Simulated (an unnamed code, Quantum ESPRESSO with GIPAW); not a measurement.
# 17O assignment in P2O5

The values are calculated: DFT, PBEsol, plane-wave PAW (pslibrary 1.0.0 recipes), scalar-relativistic, GIPAW shieldings (Quantum ESPRESSO with GIPAW, a patched development version); field gradients by the unnamed code. Shieldings are without the macroscopic shape term, which is common to all sites.

```
CELL_PARAMETERS angstrom
0.00000 8.15700 2.63250
4.05750 0.00000 2.63250
4.05750 8.15700 0.00000
ATOMIC_POSITIONS crystal
P 0.74204 0.76036 0.90713
P 0.76036 0.74204 0.59047
P 0.34287 0.65953 0.50796
P 0.65953 0.34287 0.48964
O 0.60278 0.60278 0.89722
O 0.35278 0.35278 0.64722
O 0.97516 0.56836 0.80212
O 0.56836 0.97516 0.65436
O 0.44788 0.59564 0.27484
O 0.59564 0.44788 0.68164
O 0.87600 0.10130 0.73350
O 0.10130 0.87600 0.28920
O 0.51650 0.96080 0.37400
O 0.96080 0.51650 0.14870
```

The cell is an entry of the Crystallography Open Database; it need not be the form that is stable at ambient conditions. The coordinates shown are those after relaxation (atoms relaxed).

The O sites:

```csv
site,atom no.,atoms in cell,site symmetry,surroundings,bonds (Å)
O(1),5,2,2,"bridging P-O-P, 121°",1.598
O(2),7,4,1,"bridging P-O-P, 134°",1.58 to 1.60
O(3),11,4,1,non-bridging on P,1.459
```

The lines, in order of position:

```csv
line,σ_iso (ppm),relative area,span (ppm),skew,|C_Q| (MHz),η_Q
A,117.0,2,81.1,0.85,4.60,0.15
B,113.2,2,87.4,0.81,8.88,0.32
C,100.8,1,87.8,0.34,8.18,0.60
```

Simulated spectrum: 17O fast MAS, 9.4 T (54.3 MHz), central transition to second order, lines broadened by 5.9 ppm; the axis counts ppm from the isotropic position of the most shielded site, as −Δσ; rigid lattice, with dipolar and J couplings and satellite transitions left out.

offset (ppm), intensity and a bar:
```
       48       0.00 
       33       0.00 
       18       0.00 
        3       0.05 ##
      -12       0.43 #############
      -21       1.00 ##############################
      -27       0.82 #########################
      -42       0.67 ####################
      -56       0.76 #######################
      -63       0.99 ##############################
      -72       0.58 #################
      -87       0.36 ###########
      -96       0.43 #############
     -101       0.40 ############
     -116       0.28 ########
     -132       0.24 #######
     -147       0.23 #######
     -161       0.24 #######
     -176       0.30 #########
     -178       0.30 #########
     -192       0.20 ######
     -206       0.21 ######
     -221       0.25 ########
     -227       0.30 #########
     -236       0.19 ######
     -251       0.15 ####
     -266       0.13 ####
     -281       0.11 ###
     -296       0.04 #
     -311       0.03 #
     -326       0.03 #
     -341       0.03 #
     -355       0.02 #
     -371       0.02 #
     -386       0.02 #
     -400       0.02 
     -415       0.00 
     -431       0.00 
     -445       0.00
```

Most prominent maxima (ppm: height): -21: 1.00, -63: 0.99, -96: 0.43, -178: 0.30, -227: 0.30.

Assign each line to a crystallographic site.

By the calculation: A is O(3) (non-bridging on P); B is O(2) (bridging P-O-P, 134°); C is O(1) (bridging P-O-P, 121°). The areas settle C, whose multiplicities are unique. The kinds of oxygen differ: non-bridging on P (O(3)) has σ near 117 ppm and |C_Q| near 4.6 MHz; bridging P-O-P (O(2) and O(1)) has σ near 107 ppm and |C_Q| near 8.5 MHz.

Measured cost of this study's runs, whether or not they are used above (PBEsol, P2O5, 14 atoms), on shared hosts:

| program | run | k-mesh | cutoff | hardware | runs | wall time |
| --- | --- | --- | --- | --- | --- | --- |
| unnamed code | SCF and fields at the nuclei | 4×4×4 | 420 eV | 4 threads of Arm Neoverse V1 | 1 | 4 s |

Each time is that of one step. Some steps read the files of earlier runs, which need not all be listed here.

[Banner, clock, file and message-heading lines were taken out of the pw.x and gipaw.x logs.]

[Logs are printed without paths, hosts, clocks, repeated set-up lines and the standing remarks that a program may print on its own settings, such as how far it seeks lower states.]

[Hosts, paths, dates, database ids (printed as entryN), source tags and the programs' standing remarks are cut or masked in the printed files.]

[This study's Quantum ESPRESSO runs used a patched development version (8.0dev).]
